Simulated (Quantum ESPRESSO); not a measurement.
# HfS2 (P-3m1): functionals and potentials for phonons, part 4 of 5

Aim: how far do the phonons of HfS2 (P-3m1) hang on the functional and the potentials?

Quantum ESPRESSO 7.5; DFT LDA, scalar-relativistic, plane waves, PseudoDojo norm-conserving pseudopotentials.

So far. Step 12 (Zone-centre response, PBE, PseudoDojo NC): The acoustic modes at Γ come out as far as 0.5 cm⁻¹ from zero, where they should vanish, a small numerical error; the Born charges miss their sum rule by 0.051 e, too much: mesh or cutoff is short for the field response. Step 13 (Zone-centre analysis, PBE, PseudoDojo NC): With PBE and PseudoDojo NC the highest optical mode lies at 315 cm⁻¹, -6.0 % from the first level, in a cell 25.1 % larger.

**14. Check by a frozen phonon, PBE, PseudoDojo NC**

Level of this step: DFT PBE, scalar-relativistic, plane waves, PseudoDojo norm-conserving pseudopotentials (Quantum ESPRESSO).

The atoms are moved along one mode, by 0.015 Å at most in any Cartesian component, and the restoring forces give its frequency without the response code: a check of the response kernel of this functional.

Contents of frozen.in:

```
 &control
    calculation='scf',
    prefix='x',
    outdir='./tmp',
    pseudo_dir='./pseudo',
    tprnfor=.true.,
 /
 &system
    ibrav=4,
    celldm(1)=6.89848737,
    celldm(3)=1.83914445,
    nat=3,
    ntyp=2,
    ecutwfc=58.0,
    occupations='fixed',
    nbnd=14,
 /
 &electrons
    conv_thr=1.0d-11,
    mixing_beta=0.7,
    electron_maxstep=100,
 /
ATOMIC_SPECIES
 Hf    178.4900  Hf.upf
 S      32.0600  S.upf
ATOMIC_POSITIONS crystal
 Hf     0.000000000   0.000000000   0.000000000
 S      0.666666667   0.333333333   0.786985404
 S      0.333333333   0.666666667   0.213014596
K_POINTS automatic
 9 9 4 0 0 0
```

Launch:

```bash
> OMP_NUM_THREADS=1 mpirun -n 4 pw.x -nk 4 -in frozen.in > frozen.out
```

The program printed:

```text
[banners, grids, parts of the stress and lines that vanish by symmetry left out]
[banner, memory and clock lines left out]
Program PWSCF v.7.5

     G-vector sticks info

     bravais-lattice index     =            4
     lattice parameter (alat)  =       6.8985  a.u.
     unit-cell volume          =     522.8873 (a.u.)^3
     number of atoms/cell      =            3
     number of atomic types    =            2
     number of electrons       =        24.00
     number of Kohn-Sham states=           14
     kinetic-energy cutoff     =      58.0000  Ry
     charge density cutoff     =     232.0000  Ry
     scf convergence threshold =      1.0E-11
     mixing beta               =       0.7000
     number of iterations used =            8  plain     mixing
     Exchange-correlation= PBE
                           (   1   4   3   4   0   0   0)

     celldm(1)=   6.898487  celldm(2)=   0.000000  celldm(3)=   1.839144
     celldm(4)=   0.000000  celldm(5)=   0.000000  celldm(6)=   0.000000

     crystal axes: (cart. coord. in units of alat)
               a(1) = (   1.000000   0.000000   0.000000 )
               a(2) = (  -0.500000   0.866025   0.000000 )
               a(3) = (   0.000000   0.000000   1.839144 )

     reciprocal axes: (cart. coord. in units 2 pi/alat)
               b(1) = (  1.000000  0.577350 -0.000000 )
               b(2) = (  0.000000  1.154701  0.000000 )
               b(3) = (  0.000000 -0.000000  0.543731 )

     PseudoPot. # 1 for Hf read from file:
     ./pseudo/Hf.upf
     Pseudo is Norm-conserving + core correction, Zval = 12.0
     Using radial grid of 1656 points,  8 beta functions with:
                l(1) =   0
                l(2) =   0
                l(3) =   1
                l(4) =   1
                l(5) =   2
                l(6) =   2
                l(7) =   3
                l(8) =   3

     PseudoPot. # 2 for S  read from file:
     ./pseudo/S.upf
     Pseudo is Norm-conserving + core correction, Zval =  6.0
     Using radial grid of 1148 points,  6 beta functions with:
                l(1) =   0
                l(2) =   0
                l(3) =   1
                l(4) =   1
                l(5) =   2
                l(6) =   2

     atomic species   valence    mass     pseudopotential
     Hf               12.00   178.49000     Hf( 1.00)
     S                 6.00    32.06000     S ( 1.00)

     12 Sym. Ops., with inversion, found

   Cartesian axes

     site n.     atom                  positions (alat units)
         1        Hf     tau(   1) = (   0.0000000   0.0000000   0.0000000  )
         2        S      tau(   2) = (   0.5000000   0.2886751   1.4473798  )
         3        S      tau(   3) = (  -0.0000000   0.5773503   0.3917646  )

     number of k points=    43
                       cart. coord. in units 2pi/alat
        k(    1) = (   0.0000000   0.0000000   0.0000000), wk =   0.0061728
        k(    2) = (   0.0000000   0.0000000   0.1359328), wk =   0.0123457
        k(    3) = (   0.0000000   0.0000000  -0.2718655), wk =   0.0061728
        [... further k-points left out ...]

     Dense  grid:    31117 G-vectors     FFT dimensions: (  36,  36,  64)

     Initial potential from superposition of free atoms

     starting charge      23.9981, renormalised to      24.0000
     Starting wfcs are   18 randomized atomic wfcs

     per-process dynamical memory:    35.8 Mb

     Self-consistent Calculation

     iteration #  1     ecut=    58.00 Ry     beta= 0.70
     Davidson diagonalization with overlap
     ethr =  1.00E-02,  avg # of iterations =  2.0

     total energy              =    -157.07692380 Ry
     estimated scf accuracy    <       0.24085018 Ry

     iteration #  2     ecut=    58.00 Ry     beta= 0.70
     Davidson diagonalization with overlap
     ethr =  1.00E-03,  avg # of iterations =  4.5

     total energy              =    -157.08492158 Ry
     estimated scf accuracy    <       0.48026041 Ry

     iteration #  3     ecut=    58.00 Ry     beta= 0.70
     Davidson diagonalization with overlap
     ethr =  1.00E-03,  avg # of iterations =  2.9

     total energy              =    -157.18610373 Ry
     estimated scf accuracy    <       0.00989520 Ry

     iteration #  4     ecut=    58.00 Ry     beta= 0.70
     Davidson diagonalization with overlap
     ethr =  4.12E-05,  avg # of iterations =  4.2

     total energy              =    -157.18951583 Ry
     estimated scf accuracy    <       0.00230662 Ry

     iteration #  5     ecut=    58.00 Ry     beta= 0.70
     Davidson diagonalization with overlap
     ethr =  9.61E-06,  avg # of iterations =  2.0

     total energy              =    -157.18983018 Ry
     estimated scf accuracy    <       0.00005662 Ry

     iteration #  6     ecut=    58.00 Ry     beta= 0.70
     Davidson diagonalization with overlap
     ethr =  2.36E-07,  avg # of iterations =  5.2

     total energy              =    -157.18988252 Ry
     estimated scf accuracy    <       0.00001662 Ry

     iteration #  7     ecut=    58.00 Ry     beta= 0.70
     Davidson diagonalization with overlap
     ethr =  6.92E-08,  avg # of iterations =  2.0

     total energy              =    -157.18988562 Ry
     estimated scf accuracy    <       0.00000014 Ry

     iteration #  8     ecut=    58.00 Ry     beta= 0.70
     Davidson diagonalization with overlap
     ethr =  6.02E-10,  avg # of iterations =  5.8

     total energy              =    -157.18988590 Ry
     estimated scf accuracy    <       0.00000107 Ry

     iteration #  9     ecut=    58.00 Ry     beta= 0.70
     Davidson diagonalization with overlap
     ethr =  6.02E-10,  avg # of iterations =  3.1

     total energy              =    -157.18988598 Ry
     estimated scf accuracy    <       0.00000007 Ry

     iteration # 10     ecut=    58.00 Ry     beta= 0.70
     Davidson diagonalization with overlap
     ethr =  3.09E-10,  avg # of iterations =  3.9

     total energy              =    -157.18988601 Ry
     estimated scf accuracy    <          5.2E-09 Ry

     iteration # 11     ecut=    58.00 Ry     beta= 0.70
     Davidson diagonalization with overlap
     ethr =  2.17E-11,  avg # of iterations =  2.8

     total energy              =    -157.18988601 Ry
     estimated scf accuracy    <          2.0E-09 Ry

     iteration # 12     ecut=    58.00 Ry     beta= 0.70
     Davidson diagonalization with overlap
     ethr =  8.24E-12,  avg # of iterations =  3.6

     total energy              =    -157.18988601 Ry
     estimated scf accuracy    <          9.6E-11 Ry

     iteration # 13     ecut=    58.00 Ry     beta= 0.70
     Davidson diagonalization with overlap
     ethr =  3.99E-13,  avg # of iterations =  2.7

     total energy              =    -157.18988601 Ry
     estimated scf accuracy    <          3.1E-11 Ry

     iteration # 14     ecut=    58.00 Ry     beta= 0.70
     Davidson diagonalization with overlap
     ethr =  1.28E-13,  avg # of iterations =  2.8

     End of self-consistent calculation

          k = 0.0000 0.0000 0.0000 (  3889 PWs)   bands (ev):

   -56.6624 -25.3000 -25.1936 -25.1936  -7.5160  -6.0298   1.1301   2.6483
     2.6483   4.8990   5.2998   5.2998   7.4007   7.4007

          k = 0.0000 0.0000 0.1359 (  3955 PWs)   bands (ev):

   -56.6624 -25.3000 -25.1936 -25.1936  -7.4951  -6.0685   1.3030   2.6511
     2.6511   4.5040   5.2890   5.2890   7.3969   7.3969

     [... levels at further k-points left out ...]

     highest occupied, lowest unoccupied level (ev):     5.2998    6.6355

!    total energy              =    -157.18988601 Ry
     estimated scf accuracy    <          9.6E-12 Ry

     The total energy is the sum of the following terms:
     one-electron contribution =     -83.29348579 Ry
     hartree contribution      =      47.49944114 Ry
     xc contribution           =     -41.09903864 Ry
     ewald contribution        =     -80.29680272 Ry

     convergence has been achieved in  14 iterations

     Forces acting on atoms (cartesian axes, Ry/au):

     atom    1 type  1   force =     0.00000000    0.00000000    0.00000000
     atom    2 type  2   force =     0.00000000    0.00000000   -0.00686309
     atom    3 type  2   force =     0.00000000    0.00000000    0.00686309

     Total force =     0.009706     Total SCF correction =     0.000007

     XML data file, charge density, pseudopotentials, collected wavefunctions
```

Wall time 22 s (4 MPI ranks of Intel Xeon at 2.70GHz, shared host); 86 s of CPU time.

Read from the output:

| Quantity | Value |
| --- | --- |
| gap on the k-mesh | 1.336 eV |
| frequency from the forces | 315.9 cm⁻¹ |
| frequency from linear response | 314.9 cm⁻¹ |

The forces give 315.9 cm⁻¹ against 314.9 cm⁻¹ from linear response after the sum rule.

**15. Check by a frozen phonon, PBE, PseudoDojo NC**

The atoms are moved along one mode, by 0.015 Å at most in any Cartesian component, and the restoring forces give its frequency without the response code: a check of the response kernel of this functional.

Changes to frozen.in since step 14:

```diff
@@ -26,5 +26,5 @@
 ATOMIC_POSITIONS crystal
- Hf     0.000000000   0.000000000   0.000000000
- S      0.666666667   0.333333333   0.786985404
- S      0.333333333   0.666666667   0.213014596
+ Hf    -0.001337393   0.000277475   0.000000000
+ S      0.670389658   0.332561315   0.784751212
+ S      0.337056325   0.665894648   0.215248788
 K_POINTS automatic
```

The program printed:

```text
[banners, grids, parts of the stress and lines that vanish by symmetry left out]
[banner, memory and clock lines left out]
Program PWSCF v.7.5

[...]
kinetic-energy cutoff     =      58.0000  Ry
     charge density cutoff     =     232.0000  Ry
     scf convergence threshold =      1.0E-11
[...]
Exchange-correlation= PBE
                           (   1   4   3   4   0   0   0)
[...]
number of k points=   163
[...]
End of self-consistent calculation
[...]
highest occupied, lowest unoccupied level (ev):     5.3157    6.6126
!    total energy              =    -157.19002528 Ry
[...]
convergence has been achieved in  14 iterations
[...]
atom    1 type  1   force =     0.00277560   -0.00045169    0.00000250
     atom    2 type  2   force =    -0.00141419    0.00030476   -0.00010309
     atom    3 type  2   force =    -0.00136141    0.00014693    0.00010059
     Total force =     0.003449     Total SCF correction =     0.000006

     XML data file, charge density, pseudopotentials, collected wavefunctions
```

Wall time 71 s (4 MPI ranks); 4.7 min of CPU time.

This step gave:

```
gap on the k-mesh              : 1.297 eV
frequency from the forces      : 142 cm⁻¹
frequency from linear response : 141.7 cm⁻¹
```

The forces give 142.0 cm⁻¹ against 141.7 cm⁻¹ from linear response after the sum rule.

**16. The LO-TO splitting (0 0 1)**

Contents of dynmat.in:

```
 &input
    fildyn='g.dyn',
    asr='crystal',
    fileig='dynmat.eig',
    q(1)=0.0,
    q(2)=0.0,
    q(3)=1.0,
 /
```

Launch:

```bash
> dynmat.x -in dynmat.in > dynmat.out
```

The program printed:

```text
[banners, grids, parts of the stress and lines that vanish by symmetry left out]
[banner, memory and clock lines left out]
Program DYNMAT v.7.5

     Reading Dynamical Matrix from file g.dyn
     ...Force constants read
     ...epsilon and Z* read
     Acoustic Sum Rule: || Z*(ASR) - Z*(orig)|| =    4.191817E-02
     Acoustic Sum Rule: ||dyn(ASR) - dyn(orig)||=    1.029679E-05

     Polarizability (A^3 units)
     multiply by 0.328765 for Clausius-Mossotti correction
        49.247929    0.000000    0.000000
         0.000000   49.247929    0.000000
         0.000000   -0.000000   14.804769

     IR activities are in (D/A)^2/amu units

# mode   [cm-1]    [THz]      IR
    1     -0.00   -0.0000    0.0000
    2     -0.00   -0.0000    0.0000
[...]
8    314.08    9.4158    0.9339
    9    314.86    9.4392    0.0000

[end of the log left out, with the tail of the file of modes that dynmat.x writes under the same name]
```

Elapsed: 0.69 s, on 1 thread.

Read from the output:

```yaml
highest_mode_moved_by_the_lo_to_term: 314.1 cm⁻¹
```

Zone-centre frequencies as printed; negative means imaginary. Modes:

```tsv
mode	frequency (cm⁻¹)
1	0
2	0
3	0
4	141.7
5	141.7
6	249.8
7	249.8
8	314.1
9	314.9
```

The field moves one mode, from 302 to 314 cm⁻¹; the others stay.

**17. Relaxation, PBEsol, PseudoDojo NC**

The potential files change with the level, under the same file names as before.

This step: DFT PBEsol, scalar-relativistic, plane waves, PseudoDojo norm-conserving pseudopotentials (Quantum ESPRESSO 7.5).

Contents of relax.in:

```
 &control
    calculation='vc-relax',
    prefix='x',
    outdir='./tmp',
    pseudo_dir='./pseudo',
    tprnfor=.true.,
    tstress=.true.,
    forc_conv_thr=2.0d-05,
    etot_conv_thr=1.0d-07,
    nstep=40,
 /
 &system
    ibrav=4,
    celldm(1)=6.70757895,
    celldm(3)=1.59890053,
    nat=3,
    ntyp=2,
    ecutwfc=70,
    occupations='fixed',
    nbnd=14,
 /
 &electrons
    conv_thr=1.0d-11,
    mixing_beta=0.7,
    electron_maxstep=100,
 /
 &ions
 /
 &cell
    press_conv_thr=0.2,
 /
ATOMIC_SPECIES
 Hf    178.4900  Hf.upf
 S      32.0600  S.upf
ATOMIC_POSITIONS crystal
 Hf     0.000000000   0.000000000   0.000000000
 S      0.666666667   0.333333333   0.745994855
 S      0.333333333   0.666666667   0.254005145
K_POINTS automatic
 9 9 4 0 0 0
```

Launch:

```bash
> OMP_NUM_THREADS=1 mpirun -n 4 pw.x -nk 4 -in relax.in > relax.out
```

The program printed:

```text
[banners, grids, parts of the stress and lines that vanish by symmetry left out]
[banner, memory and clock lines left out]
Program PWSCF v.7.5

[...]
kinetic-energy cutoff     =      70.0000  Ry
     charge density cutoff     =     280.0000  Ry
     scf convergence threshold =      1.0E-11
[...]
energy convergence thresh.=      1.0E-07
     force convergence thresh. =      2.0E-05
     press convergence thresh. =      2.0E-01
     Exchange-correlation= PBESOL
                           (   1   4  10   8   0   0   0)
[...]
12 Sym. Ops., with inversion, found
[...]
number of k points=    43
[...]
End of self-consistent calculation
[...]
highest occupied, lowest unoccupied level (ev):     8.4332    9.1496
!    total energy              =    -157.18099317 Ry
[...]
convergence has been achieved in  15 iterations
[...]
charge density cutoff     =     280.0000  Ry
     scf convergence threshold =      1.0E-13
[...]
press convergence thresh. =      2.0E-01
     Exchange-correlation= PBESOL
                           (   1   4  10   8   0   0   0)
[...]
12 Sym. Ops., with inversion, found
[...]
number of k points=    43
[...]
End of self-consistent calculation
[...]
highest occupied, lowest unoccupied level (ev):     7.2580    8.2514
!    total energy              =    -157.18310072 Ry
[...]
convergence has been achieved in  22 iterations
[...]
atom    1 type  1   force =    -0.00000000    0.00000000   -0.00000000
     atom    2 type  2   force =     0.00000000    0.00000000    0.00000213
     atom    3 type  2   force =    -0.00000000   -0.00000000   -0.00000213
     Total force =     0.000003     Total SCF correction =     0.000001
[...]
total   stress  (Ry/bohr**3)                   (kbar)     P=        0.00
[...]
XML data file, charge density, pseudopotentials, collected wavefunctions
```

The job ended after 3.6 min (4 MPI ranks).

The steps of the relaxation:

```tsv
step	energy less that of the first step (eV)	largest force (eV/Å)	pressure (GPa)	volume (Å³)
1	0.0000	0.2593	3.47	61.92
2	-0.0167	0.0359	1.10	63.02
3	-0.0191	0.1277	0.24	63.56
4	-0.0203	0.1419	-0.06	63.87
5	-0.0213	0.1338	-0.17	64.10
6	-0.0226	0.1108	-0.23	64.37
7	-0.0241	0.0707	-0.22	64.73
8	-0.0256	0.0095	-0.14	65.23
9	-0.0264	0.0334	-0.03	65.63
10	-0.0272	0.0550	0.07	65.97
11	-0.0282	0.0503	0.14	66.34
12	-0.0285	0.0207	0.08	66.46
13	-0.0285	0.0042	0.02	66.45
14	-0.0285	0.0002	0.00	66.43
15	-0.0285	0.0000	0.00	66.43
16	-0.0287	0.0001	0.00	66.43
```

```tsv
conventional cell, symmetrised	before	after	change
a (Å)	3.549	3.593	+1.2 %
b (Å)	3.549	3.593	+1.2 %
c (Å)	5.675	5.943	+4.7 %
volume (Å³/atom)	20.64	22.14	+7.3 %
```

The atoms that moved most (Å, as changes of fractional coordinates times the final cell):

```tsv
atom	dx	dy	dz	length
S3	0.000	0.000	-0.063	0.063
S2	0.000	0.000	0.063	0.063
```

The relaxed structure:

```
Hf S
1.0
     3.59263    0.00000    0.00000
    -1.79632    3.11131    0.00000
     0.00000    0.00000    5.94274
Hf S
1 2
Direct
  0.00000 0.00000 0.00000
  0.66667 0.33333 0.75652
  0.33333 0.66667 0.24348
```

Numbers from this step:

```
volume per atom   : 22.14 Å³
pressure          : 0 GPa
gap on the k-mesh : 0.9934 eV
```

The volume changes by +7.3 % from the cell with which this run began.

**18. Self-consistent run for the response, PBEsol, PseudoDojo NC**

Contents of scf.in:

```
 &control
    calculation='scf',
    prefix='x',
    outdir='./tmp',
    pseudo_dir='./pseudo',
    tprnfor=.true.,
    tstress=.true.,
 /
 &system
    ibrav=4,
    celldm(1)=6.78909099,
    celldm(3)=1.65414777,
    nat=3,
    ntyp=2,
    ecutwfc=58.0,
    occupations='fixed',
    nbnd=14,
 /
 &electrons
    conv_thr=1.0d-12,
    mixing_beta=0.7,
    electron_maxstep=100,
 /
ATOMIC_SPECIES
 Hf    178.4900  Hf.upf
 S      32.0600  S.upf
ATOMIC_POSITIONS crystal
 Hf     0.000000000   0.000000000   0.000000000
 S      0.666666667   0.333333333   0.756519776
 S      0.333333333   0.666666667   0.243480224
K_POINTS automatic
 9 9 4 0 0 0
```

Launch:

```bash
> OMP_NUM_THREADS=1 mpirun -n 4 pw.x -nk 4 -in scf.in > scf.out
```

The program printed:

```text
[banners, grids, parts of the stress and lines that vanish by symmetry left out]
[banner, memory and clock lines left out]
Program PWSCF v.7.5

[...]
kinetic-energy cutoff     =      58.0000  Ry
     charge density cutoff     =     232.0000  Ry
     scf convergence threshold =      1.0E-12
[...]
Exchange-correlation= PBESOL
                           (   1   4  10   8   0   0   0)
[...]
12 Sym. Ops., with inversion, found
[...]
number of k points=    43
[...]
End of self-consistent calculation
[...]
highest occupied, lowest unoccupied level (ev):     7.2580    8.2515
!    total energy              =    -157.18305759 Ry
[...]
convergence has been achieved in  15 iterations
[...]
atom    1 type  1   force =     0.00000000    0.00000000    0.00000000
     atom    2 type  2   force =     0.00000000    0.00000000   -0.00000346
     atom    3 type  2   force =     0.00000000    0.00000000    0.00000346
     Total force =     0.000005     Total SCF correction =     0.000000
[...]
total   stress  (Ry/bohr**3)                   (kbar)     P=       -0.03
[...]
XML data file, charge density, pseudopotentials, collected wavefunctions
```

The job ended after 22 s (4 MPI ranks; 87 s of CPU time).

This step gave:

```
pressure          : -0.003000 GPa
gap on the k-mesh : 0.9935 eV
```

(Continued in part 5 of 5.)

[Host names and launcher messages were left out of these logs when they were recorded.]

[Logs are printed without paths, hosts, clocks, repeated set-up lines and the standing remarks that a program may print on its own settings, such as how far it seeks lower states.]

[Hosts, paths, dates, database ids (printed as entryN), source tags and the programs' standing remarks are cut or masked in the printed files.]
